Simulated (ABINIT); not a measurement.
# Ta (Im-3m): phonons and their coupling to the electrons, part 2 of 5

Wanted: the coupling constant λ of Ta (Im-3m) at ambient pressure.

ABINIT 10.8.3; DFT PBE, scalar-relativistic, plane waves, PseudoDojo norm-conserving pseudopotentials.

So far. Step 3 (Relaxation): The volume changes by +1.6 % in this run and stands +1.6 % from the first cell. Step 4 (Ground state): The cell stands at -0.57 GPa: the relaxation ran with a smoothed and higher cutoff, and the difference is a stress of the finite basis. The relaxed cell has a = 3.320 Å (conventional setting).

### Step 5. Zone-centre response

At q = 0 one unit cell holds all displacements. The response is solved for single atoms along the cell's directions, and symmetry skips those that follow from others. The crystal is treated as a metal, which screens a static field, so no field response is asked.

Input file dfpt_gamma.abi:

```

# common to the responses
getwfk_filepath "gso_WFK"
kptopt 2
nqpt 1
qpt 0.0 0.0 0.0
asr 0
chneut 0

# displacements
rfphon 1
rfatpol 1 1
rfdir 1 1 1
tolvrs 1.0d-10
prtwf 0
prtpot 1

# basis, mesh and filling
ecut 25.0
ngkpt 12 12 12
nshiftk 1
shiftk 0.0 0.0 0.0
istwfk *1
occopt 7
tsmear 0.01
nband 12
nstep 100
diemac 1000000.0
prtebands 0
prtgsr 0

# cell and atoms
acell 3*1.0 Angstrom
rprim 
    -1.659815452 1.659815452 1.659815452
    1.659815452 -1.659815452 1.659815452
    1.659815452 1.659815452 -1.659815452
ntypat 1
znucl 73
natom 1
typat 1
xred 
    0.0 0.0 0.0
pp_dirpath "./pseudo"
pseudos "Ta.upf"
```

Started as:

```
OMP_NUM_THREADS=1 mpirun -n 4 abinit dfpt_gamma.abi > dfpt_gamma.log
```

Numbers of over 12 decimals in the logs are rounded to 6 here.

dfpt_gamma.abo, the main output file:

```text
[banners, grids, parts of the stress and lines that vanish by symmetry left out]
- input  file    -> dfpt_gamma.abi
- output file    -> dfpt_gamma.abo
- root for input  files -> dfpt_gammai
- root for output files -> dfpt_gammao

 Symmetries : space group Im -3 m (#229); Bravais cI (body-center cubic)
================================================================================
 Values of the parameters that define the memory need of the present run (RF).
     intxc =       0      iscf =       7    lmnmax =       8     lnmax =       8
     mgfft =      27  mpssoang =       4    mqgrid =    3001     natom =       1
  nloc_mem =       1    nspden =       1   nspinor =       1    nsppol =       1
      nsym =      48    n1xccc =    2501    ntypat =       1    occopt =       7
   xclevel =       2
-    mband =          12        mffmem =           1         mkmem =         217
-   mkqmem =         217        mk1mem =         217           mpw =         747
      nfft =       19683          nkpt =         868
- my_mband =          12
================================================================================
================================================================================

--------------------------------------------------------------------------------
------------- Echo of variables that govern the present computation ------------
--------------------------------------------------------------------------------
-
- outvars: echo of selected default values
-   iomode0 =  0 , fftalg0 =312 , wfoptalg0 =  0
-
- outvars: echo of global parameters not present in the input file
-  max_nthreads =    1
-
 -outvars: echo values of preprocessed input variables --------
            acell      1.8897261259E+00  1.8897261259E+00  1.8897261259E+00 Bohr
              amu      1.80947900E+02
              asr           0
           chneut           0
             ecut      2.50000000E+01 Hartree
-          fftalg         312
           istwfk        1    0    0    0    0    0    1    0    0    0
                         0    0    0    0    0    0    0    0    0    0
                         0    0    0    0    0    0    0    0    0    0
                         0    0    0    0    0    0    0    0    0    0
                         0    0    0    0    0    0    0    0    0    0
                       outvar_i_n : Printing only first  50 k-points.
              ixc     -101130
              kpt      0.00000000E+00  0.00000000E+00  0.00000000E+00
                       8.33333333E-02  0.00000000E+00  0.00000000E+00
                       1.66666667E-01  0.00000000E+00  0.00000000E+00
                       2.50000000E-01  0.00000000E+00  0.00000000E+00
                       [...]
                       outvar_i_n : Printing only first  50 k-points.
           kptopt           2
         kptrlatt       12    0    0      0   12    0      0    0   12
          kptrlen      6.51929366E+01
P           mkmem         217
P          mkqmem         217
P          mk1mem         217
            natom           1
            nband          12
           nbdbuf           2
            ngfft          27      27      27
             nkpt         868
             nqpt           1
            nstep         100
             nsym          48
           ntypat           1
              occ      2.000000  2.000000  2.000000  2.000000  2.000000  2.000000
                       1.000000  0.000000  0.000000  0.000000  0.000000  0.000000
                       2.000000  2.000000  2.000000  2.000000  2.000000  2.000000
                       1.000000  0.000000  0.000000  0.000000  0.000000  0.000000
                       [...]
                       prtocc : prtvol=0, do not print more k-points.
           occopt           7
        optdriver           1
        prtebands           0
           prtgsr           0
           prtpot           1
            prtwf           0
           rfphon           1
            rprim     -1.6598154520E+00  1.6598154520E+00  1.6598154520E+00
                       1.6598154520E+00 -1.6598154520E+00  1.6598154520E+00
                       1.6598154520E+00  1.6598154520E+00 -1.6598154520E+00
          spgroup         229
           symrel      1  0  0   0  1  0   0  0  1      -1  0  0   0 -1  0   0  0 -1
                      -1 -1 -1   0  0  1   0  1  0       1  1  1   0  0 -1   0 -1  0
                       0  1  0   1  0  0  -1 -1 -1       0 -1  0  -1  0  0   1  1  1
                       0  0  1  -1 -1 -1   1  0  0       0  0 -1   1  1  1  -1  0  0
                       [...]
           tolvrs      1.00000000E-10
            typat      1
              wtk        0.00058    0.00116    0.00116    0.00116    0.00116    0.00116
                         0.00058    0.00116    0.00116    0.00116    0.00116    0.00116
                         0.00116    0.00116    0.00116    0.00116    0.00116    0.00116
                         0.00116    0.00116    0.00116    0.00116    0.00116    0.00116
                       [...]
                       outvars : Printing only first  50 k-points.
            znucl       73.00000

================================================================================

 chkinp: Checking input parameters for consistency.

================================================================================
== DATASET  1 ==================================================================
-   mpi_nproc: 4, omp_nthreads: 1 (-1 if OMP is not activated)

--- !DatasetInfo
iteration_state: {dtset: 1, }
dimensions: {natom: 1, nkpt: 868, mband: 12, nsppol: 1, nspinor: 1, nspden: 1, mpw: 747, }
cutoff_energies: {ecut:  25.0, pawecutdg:  -1.0, }
electrons: {nelect:   1.30000000E+01, charge:   0.00000000E+00, occopt:   7.00000000E+00, tsmear:   1.00000000E-02, }
meta: {optdriver: 1, rfphon: 1, }
...

 mkfilename: getwfk from: gso_WFK

 Real(R)+Recip(G) space primitive vectors, cartesian coordinates (Bohr,Bohr^-1):
 R(1)= -3.1365966  3.1365966  3.1365966  G(1)=  0.0000000  0.1594084  0.1594084
 R(2)=  3.1365966 -3.1365966  3.1365966  G(2)=  0.1594084  0.0000000  0.1594084
 R(3)=  3.1365966  3.1365966 -3.1365966  G(3)=  0.1594084  0.1594084  0.0000000
 Unit cell volume ucvol=  1.2343434E+02 bohr^3
 Angles (23,13,12)=  1.09471221E+02  1.09471221E+02  1.09471221E+02 degrees
 setup1 : take into account q-point for computing boxcut.

 getcut: wavevector=  0.0000  0.0000  0.0000  ngfft=  27  27  27
         ecut(hartree)=     25.000   => boxcut(ratio)=   2.12942

--- Pseudopotential description ------------------------------------------------
- pspini: atom type   1  psp file is ./pseudo/Ta.upf

   2.81919910E+02                                ecore*ucvol(ha*bohr**3)
--------------------------------------------------------------------------------

 ==>  initialize data related to q vector <==

 The list of irreducible perturbations for this q vector is:
    1)    idir= 1    ipert=   1

================================================================================

 The perturbation idir=   2  ipert=   1 is
 symmetric of a previously calculated perturbation.
 So, its SCF calculation is not needed.

 The perturbation idir=   3  ipert=   1 is
 symmetric of a previously calculated perturbation.
 So, its SCF calculation is not needed.

--------------------------------------------------------------------------------
 Perturbation wavevector (in red.coord.)   0.000000  0.000000  0.000000
 Perturbation : displacement of atom   1   along direction   1
 Found     6 symmetries that leave the perturbation invariant.
 symkpt : the number of k-points, thanks to the symmetries,
 is reduced to   189 .

--------------------------------------------------------------------------------

--------------------------------------------------------------------------------

 dfpt_looppert : total number of electrons, from k and k+q
  fully or partially occupied states are    1.300000E+01 and    1.300000E+01.
 Initialisation of the first-order wave-functions :
  ireadwf=   0

--- !BeginCycle
iteration_state: {dtset: 1, }
solver: {iscf: 7, nstep: 100, nline: 4, wfoptalg: 0, }
tolerances: {tolvrs: 1.00E-10, }
...

     iter   2DEtotal(Ha)        deltaE(Ha) residm    vres2
-ETOT  1  0.171498     -1.212E+03 2.197E+00 1.424E+02
 ETOT  2  3.00120904179835E-03 -1.685E-01 7.019E-02 3.840E+00
 ETOT  3  3.60548569773300E-04 -2.641E-03 4.936E-05 1.206E-01
 ETOT  4  2.81703988406434E-04 -7.884E-05 1.991E-06 6.832E-04
 ETOT  5  2.81341078192554E-04 -3.629E-07 1.020E-08 2.224E-06
 ETOT  6  2.81340109808070E-04 -9.684E-10 1.761E-10 5.834E-09
 ETOT  7  2.81340105942718E-04 -3.865E-12 1.287E-12 1.509E-11

 At SCF step    7       vres2   =  1.51E-11 < tolvrs=  1.00E-10 =>converged.
================================================================================

 ----iterations are completed or convergence reached----

 Mean square residual over all n,k,spin=   43.888E-16; max=  12.869E-13

 Thirteen components of 2nd-order total energy (hartree) are
 1,2,3: 0th-order hamiltonian combined with 1st-order wavefunctions
     kin0=   6.94299683E+02 eigvalue=   6.40151468E+01  local=  -4.43145448E+02
 4,5,6: 1st-order hamiltonian combined with 1st and 0th-order wfs
 loc psp =  -1.65701331E+03  Hartree=   3.54688483E+02     xc=  -8.03805140E+01
 note that "loc psp" includes a xc core correction that could be resolved
 7,8,9: eventually, occupation + non-local contributions
    edocc=   2.56618705E+02     enl0=   3.66205653E+02   enl1=  -7.67590108E+02
 1-9 gives the relaxation energy (to be shifted if some occ is /=2.0)
   erelax=  -1.21230171E+03
 10,11,12 Non-relaxation  contributions : frozen-wavefunctions and Ewald
 fr.local=   7.95794929E+02 fr.nonlo=   3.83795046E+02  Ewald=   0.00000000E+00
 13,14 Frozen wf xc core corrections (1) and (2)
 frxc 1  =  -1.31178215E+02  frxc 2 =   1.63890228E+02
 Resulting in :
 2DEtotal=    0.2813401059E-03 Ha. Also 2DEtotal=    0.765565428929E-02 eV
    (2DErelax=   -1.2123017068E+03 Ha. 2DEnonrelax=    1.2123019881E+03 Ha)
    (  non-var. 2DEtotal :    2.7991784222E-04 Ha)

================================================================================

 ---- first-order wavefunction calculations are completed ----

 ==> Compute Derivative Database <==

  2nd-order matrix (non-cartesian coordinates, masses not included,
   asr not included )
     j1       j2             matrix element
  dir pert dir pert     real part     imaginary part

   1    1   1    1         0.0002799192         0.0000000000
   1    1   2    1        -0.0000933064         0.0000000000
   1    1   3    1        -0.0000933064         0.0000000000
   1    1   2    3         0.0000000000         0.0000000000
   1    1   3    3         0.0000000000         0.0000000000

   2    1   1    1        -0.0000933064         0.0000000000
   2    1   2    1         0.0002799192         0.0000000000
   2    1   3    1        -0.0000933064         0.0000000000
   2    1   1    3         0.0000000000         0.0000000000
   2    1   3    3         0.0000000000         0.0000000000

   3    1   1    1        -0.0000933064         0.0000000000
   3    1   2    1        -0.0000933064         0.0000000000
   3    1   3    1         0.0002799192         0.0000000000
   3    1   1    3         0.0000000000         0.0000000000
   3    1   2    3         0.0000000000         0.0000000000

   1    3   2    1         0.0000000000         0.0000000000
   1    3   3    1         0.0000000000         0.0000000000

   2    3   1    1         0.0000000000         0.0000000000
   2    3   3    1         0.0000000000         0.0000000000

   3    3   1    1         0.0000000000         0.0000000000
   3    3   2    1         0.0000000000         0.0000000000

  Dynamical matrix, in cartesian coordinates,
   if specified in the inputs, asr has been imposed
     j1       j2             matrix element
  dir pert dir pert     real part    imaginary part

   1    1   1    1         0.0000094841         0.0000000000
   1    1   2    1         0.0000000000         0.0000000000
   1    1   3    1         0.0000000000         0.0000000000

   2    1   1    1         0.0000000000         0.0000000000
   2    1   2    1         0.0000094841         0.0000000000
   2    1   3    1         0.0000000000         0.0000000000

   3    1   1    1         0.0000000000         0.0000000000
   3    1   2    1         0.0000000000         0.0000000000
   3    1   3    1         0.0000094841         0.0000000000

  Phonon wavevector (reduced coordinates) :  0.00000  0.00000  0.00000
 Phonon energies in Hartree :
   5.362166E-06  5.362166E-06  5.362166E-06
 Phonon frequencies in cm-1    :
-  1.176859E+00  1.176859E+00  1.176859E+00

== END DATASET(S) ==============================================================
================================================================================

 -outvars: echo values of variables after computation
            acell      1.8897261259E+00  1.8897261259E+00  1.8897261259E+00 Bohr
           etotal      2.8134010594E-04
            fcart      0.0000000000E+00  0.0000000000E+00  0.0000000000E+00
           strten      0.0000000000E+00  0.0000000000E+00  0.0000000000E+00
================================================================================
```

The job ended after 11 s (4 MPI ranks of AMD EPYC 9R14 (Zen 4), shared host).

With one atom there are acoustic modes alone, which should vanish; they come out at 1.18 cm⁻¹ in size, the error that the sum rule removes later.

### Step 6. Linear response on the mesh

Linear response treats each wavevector of the 4×4×4 mesh in the unit cell; the first-order potentials are kept for the electron-phonon matrix elements.

Input file dfpt_q.abi:

```
ndtset 7

# wavevectors
qpt1 0.25 0.0 0.0
qpt2 0.5 0.0 0.0
qpt3 0.25 0.25 0.0
qpt4 0.25 0.25 0.25
qpt5 -0.25 0.25 0.25
qpt6 0.5 0.5 0.25
qpt7 0.5 0.5 0.5

# displacements
getwfk_filepath "gso_WFK"
getwfq_filepath "gso_WFK"
kptopt 3
nqpt 1
rfphon 1
rfatpol 1 1
rfdir 1 1 1
tolvrs 1.0d-10
prtwf 0
prtpot 1

# basis, mesh and filling
ecut 25.0
ngkpt 12 12 12
nshiftk 1
shiftk 0.0 0.0 0.0
istwfk *1
occopt 7
tsmear 0.01
nband 12
nstep 100
diemac 1000000.0
prtebands 0
prtgsr 0

# cell and atoms
acell 3*1.0 Angstrom
rprim 
    -1.659815452 1.659815452 1.659815452
    1.659815452 -1.659815452 1.659815452
    1.659815452 1.659815452 -1.659815452
ntypat 1
znucl 73
natom 1
typat 1
xred 
    0.0 0.0 0.0
pp_dirpath "./pseudo"
pseudos "Ta.upf"
```

Started as:

```
OMP_NUM_THREADS=1 mpirun -n 4 abinit dfpt_q.abi > dfpt_q.log
```

dfpt_q.abo, the main output file:

```text
[banners, grids, parts of the stress and lines that vanish by symmetry left out]
- input  file    -> dfpt_q.abi
- output file    -> dfpt_q.abo
- root for input  files -> dfpt_qi
[...]
DATASET    1 : space group Im -3 m (#229); Bravais cI (body-center cubic)
[...]
nfft =       19683          nkpt =        1728
[...]
DATASET    2 : space group Im -3 m (#229); Bravais cI (body-center cubic)
[...]
nfft =       19683          nkpt =        1728
[...]
DATASET    3 : space group Im -3 m (#229); Bravais cI (body-center cubic)
[...]
nfft =       19683          nkpt =        1728
[...]
DATASET    4 : space group Im -3 m (#229); Bravais cI (body-center cubic)
[...]
nfft =       19683          nkpt =        1728
[...]
DATASET    5 : space group Im -3 m (#229); Bravais cI (body-center cubic)
[...]
nfft =       19683          nkpt =        1728
[...]
DATASET    6 : space group Im -3 m (#229); Bravais cI (body-center cubic)
[...]
nfft =       19683          nkpt =        1728
[...]
DATASET    7 : space group Im -3 m (#229); Bravais cI (body-center cubic)
[...]
nfft =       19683          nkpt =        1728
[...]
== DATASET  1 ==================================================================
[...]
cutoff_energies: {ecut:  25.0, pawecutdg:  -1.0, }
[...]
Perturbation : displacement of atom   1   along direction   1
[...]
-ETOT  1   54.639915785477     -1.483E+03 2.445E+00 8.401E+05
 ETOT  2   312.25606312329      2.576E+02 2.214E-01 4.878E+06
 ETOT  3   2.274201     -3.100E+02 1.327E-01 3.011E+03
 ETOT  4   2.055188     -2.190E-01 3.534E-04 3.024E-01
 ETOT  5   2.055086     -1.019E-04 1.236E-05 4.929E-03
[...]
At SCF step   11       vres2   =  2.48E-11 < tolvrs=  1.00E-10 =>converged.
[...]
Perturbation : displacement of atom   1   along direction   2
[...]
-ETOT  1   1.010076     -1.224E+03 2.414E+00 1.120E+02
[...]
At SCF step    9       vres2   =  1.31E-11 < tolvrs=  1.00E-10 =>converged.
[...]
Phonon wavevector (reduced coordinates) :  0.25000  0.00000  0.00000
 Phonon energies in Hartree :
[...]
Phonon frequencies in cm-1    :
-  5.858520E+01  7.541362E+01  1.113914E+02
[...]
== DATASET  2 ==================================================================
[...]
cutoff_energies: {ecut:  25.0, pawecutdg:  -1.0, }
[...]
Perturbation : displacement of atom   1   along direction   1
[...]
-ETOT  1   8.940120     -1.516E+03 2.632E+00 2.412E+04
[...]
At SCF step    9       vres2   =  5.49E-11 < tolvrs=  1.00E-10 =>converged.
[...]
Perturbation : displacement of atom   1   along direction   2
[...]
-ETOT  1   2.514163     -1.236E+03 3.169E+00 8.970E+01
[...]
At SCF step    8       vres2   =  8.06E-11 < tolvrs=  1.00E-10 =>converged.
[...]
Phonon wavevector (reduced coordinates) :  0.50000  0.00000  0.00000
 Phonon energies in Hartree :
[...]
Phonon frequencies in cm-1    :
-  8.733284E+01  1.364681E+02  1.408683E+02
[...]
== DATASET  3 ==================================================================
[...]
cutoff_energies: {ecut:  25.0, pawecutdg:  -1.0, }
[...]
Perturbation : displacement of atom   1   along direction   1
[...]
-ETOT  1   7.767710     -1.363E+03 3.072E+00 2.727E+04
[...]
Perturbation : displacement of atom   1   along direction   3
[...]
-ETOT  1   3.194915     -1.236E+03 2.447E+00 5.650E+03
[...]
Phonon wavevector (reduced coordinates) :  0.25000  0.25000  0.00000
 Phonon energies in Hartree :
[...]
Phonon frequencies in cm-1    :
-  9.018231E+01  1.018745E+02  1.450775E+02
[...]
== DATASET  4 ==================================================================
[...]
cutoff_energies: {ecut:  25.0, pawecutdg:  -1.0, }
[...]
Perturbation : displacement of atom   1   along direction   1
[...]
-ETOT  1   4.934052     -1.377E+03 2.343E+00 6.439E+03
[...]
Phonon wavevector (reduced coordinates) :  0.25000  0.25000  0.25000
 Phonon energies in Hartree :
[...]
Phonon frequencies in cm-1    :
-  1.189199E+02  1.189199E+02  1.189199E+02
[...]
== DATASET  5 ==================================================================
[...]
cutoff_energies: {ecut:  25.0, pawecutdg:  -1.0, }
[...]
Perturbation : displacement of atom   1   along direction   1
[...]
-ETOT  1   21.157765414703     -1.360E+03 2.486E+00 1.451E+05
[...]
Phonon wavevector (reduced coordinates) : -0.25000  0.25000  0.25000
 Phonon energies in Hartree :
[...]
Phonon frequencies in cm-1    :
-  1.043239E+02  1.043239E+02  1.394955E+02
[...]
== DATASET  6 ==================================================================
[...]
cutoff_energies: {ecut:  25.0, pawecutdg:  -1.0, }
[...]
Perturbation : displacement of atom   1   along direction   1
[...]
-ETOT  1   7.465777     -1.437E+03 3.351E+00 1.232E+04
[...]
Perturbation : displacement of atom   1   along direction   3
[...]
-ETOT  1   12.449238703256     -1.306E+03 2.633E+00 2.918E+04
[...]
At SCF step   11       vres2   =  2.05E-12 < tolvrs=  1.00E-10 =>converged.
[...]
Phonon wavevector (reduced coordinates) :  0.50000  0.50000  0.25000
 Phonon energies in Hartree :
[...]
Phonon frequencies in cm-1    :
-  1.133121E+02  1.399838E+02  1.522608E+02
[...]
== DATASET  7 ==================================================================
[...]
cutoff_energies: {ecut:  25.0, pawecutdg:  -1.0, }
[...]
Perturbation : displacement of atom   1   along direction   1
[...]
-ETOT  1   6.099518     -1.375E+03 2.262E+00 1.683E+03
[...]
ETOT  7   5.393615     -9.074E-09 3.649E-11 7.857E-07
 ETOT  8   5.393615     -3.570E-10 9.913E-13 6.849E-11
 At SCF step    8       vres2   =  6.85E-11 < tolvrs=  1.00E-10 =>converged.
[...]
Phonon wavevector (reduced coordinates) :  0.50000  0.50000  0.50000
 Phonon energies in Hartree :
[...]
Phonon frequencies in cm-1    :
-  1.633609E+02  1.633609E+02  1.633609E+02
[...]
fcart7     0.0000000000E+00  0.0000000000E+00  0.0000000000E+00
       
================================================================================
```

Run time: 14 min. Hardware: 4 MPI ranks.

Numbers from this step:

```
lowest mode on the q mesh (acoustic ones at the zone centre apart) : 58.59 cm⁻¹
```

Frequencies (cm⁻¹) before the sum rule at the irreducible wavevectors but Γ, which is solved apart; negative means imaginary. Frequencies by wavevector:

```tsv
q (fractions)	star	mode 1	mode 2	mode 3
0.25 0 0	12	58.59	75.41	111.4
0.5 0 0	6	87.33	136.5	140.9
0.25 0.25 0	24	90.18	101.9	145.1
0.25 0.25 0.25	2	118.9	118.9	118.9
-0.25 0.25 0.25	6	104.3	104.3	139.5
0.5 0.5 0.25	12	113.3	140	152.3
0.5 0.5 0.5	1	163.4	163.4	163.4
```

(Part 2 of 5 ends here.)

[Host names and launcher messages were left out of these logs when they were recorded.]

[Logs are printed without paths, hosts, clocks, repeated set-up lines and the standing remarks that a program may print on its own settings, such as how far it seeks lower states.]

[Hosts, paths, dates, database ids (printed as entryN), source tags and the programs' standing remarks are cut or masked in the printed files.]
